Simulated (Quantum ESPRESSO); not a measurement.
# Calculated records

**ZnS (F-43m): modes at Γ and the response to a field**

Symmetry: F-43m, No. 216, cubic system. Conventional cell: a = 5.298 Å, b = 5.298 Å, c = 5.298 Å, α = 90.00°, β = 90.00°, γ = 90.00°. Zn has 4 S at 2.29 Å nearest. Nearest to S lie 4 Zn at 2.29 Å. Farther neighbours and most contacts between anions are not listed.

```
CELL_PARAMETERS angstrom
0.00000 2.64877 2.64877
2.64877 0.00000 2.64877
2.64877 2.64877 0.00000
ATOMIC_POSITIONS crystal
Zn 0.25000 0.25000 0.25000
S 0.00000 0.00000 0.00000
```

```
method                                                                 : DFT LDA, scalar-relativistic, plane waves, PseudoDojo norm-conserving pseudopotentials
program                                                                : Quantum ESPRESSO 7.5
settings of one run                                                    : cutoff 84 Ry, 8×8×8 k-mesh, fixed occupations, response threshold 1.00e-18, field response on, q point (0, 0, 0)
notes                                                                  : The database entry behind the starting cell differs from later determinations by our own check (about 0.1 % short). Left out of this account: PBE with PseudoDojo NC, since it is gradient-corrected and no frozen-mode check or second program bears its response out; PBEsol with PseudoDojo NC, since it is gradient-corrected and no frozen-mode check or second program bears its response out. What is said of the levels holds for those shown. These are harmonic frequencies at zero temperature: anharmonic shifts and linewidths and thermal expansion are left out.
space group after relaxation                                           : F-43m
volume per atom                                                        : 18.6 Å³
gap on the k-mesh                                                      : 2.12 eV
highest optical zone-centre mode (no LO-TO term)                       : 291.2 cm⁻¹
highest mode moved by the LO-TO term                                   : 347.1 cm⁻¹
mean high-frequency dielectric constant                                : 6.35
largest Born charge in size (third of the trace)                       : 1.93 e
mean static dielectric constant                                        : 9.02
imaginary optical modes at the zone centre (no q mesh in this session) : none
```

At the LDA level the optical modes of ZnS (F-43m) at the zone centre (no LO-TO term) lie at 291 cm⁻¹. Along the directions run, the highest mode that the macroscopic field moves lies at 347 cm⁻¹.

Measured cost of this study's runs, whether or not they are used above (LDA, ZnS, 2 atoms), on shared hosts:

| program | run | k-mesh | cutoff | hardware | runs | wall time |
| --- | --- | --- | --- | --- | --- | --- |
| Quantum ESPRESSO's pw.x | SCF | 6×6×6 | 84 Ry | 4 MPI ranks of Intel Xeon 6975P-C (Granite Rapids) | 1 | 3 s |
| Quantum ESPRESSO's pw.x | cell relaxation | 8×8×8 | 101 Ry | 4 MPI ranks of Intel Xeon 6975P-C (Granite Rapids) | 1 | 28 s |
| Quantum ESPRESSO's pw.x | SCF | 8×8×8 | 84 Ry | 4 MPI ranks of Intel Xeon 6975P-C (Granite Rapids) | 1 | 5.9 s |
| Quantum ESPRESSO's ph.x | phonons by linear response | 8×8×8 | 84 Ry | 4 MPI ranks of Intel Xeon 6975P-C (Granite Rapids) | 1 | 2.5 min |
| Quantum ESPRESSO's dynmat.x | zone-centre modes, IR and Raman | 8×8×8 | 84 Ry | 1 thread of Intel Xeon 6975P-C (Granite Rapids) | 2 | 0.62 to 0.63 s each |

Each time is that of one step. Some steps read the files of earlier runs, which need not all be listed here.

[Host names and launcher messages were left out of these logs when they were recorded.]

[Logs are printed without paths, hosts, clocks, repeated set-up lines and the standing remarks that a program may print on its own settings, such as how far it seeks lower states.]

[Hosts, paths, dates, database ids (printed as entryN), source tags and the programs' standing remarks are cut or masked in the printed files.]
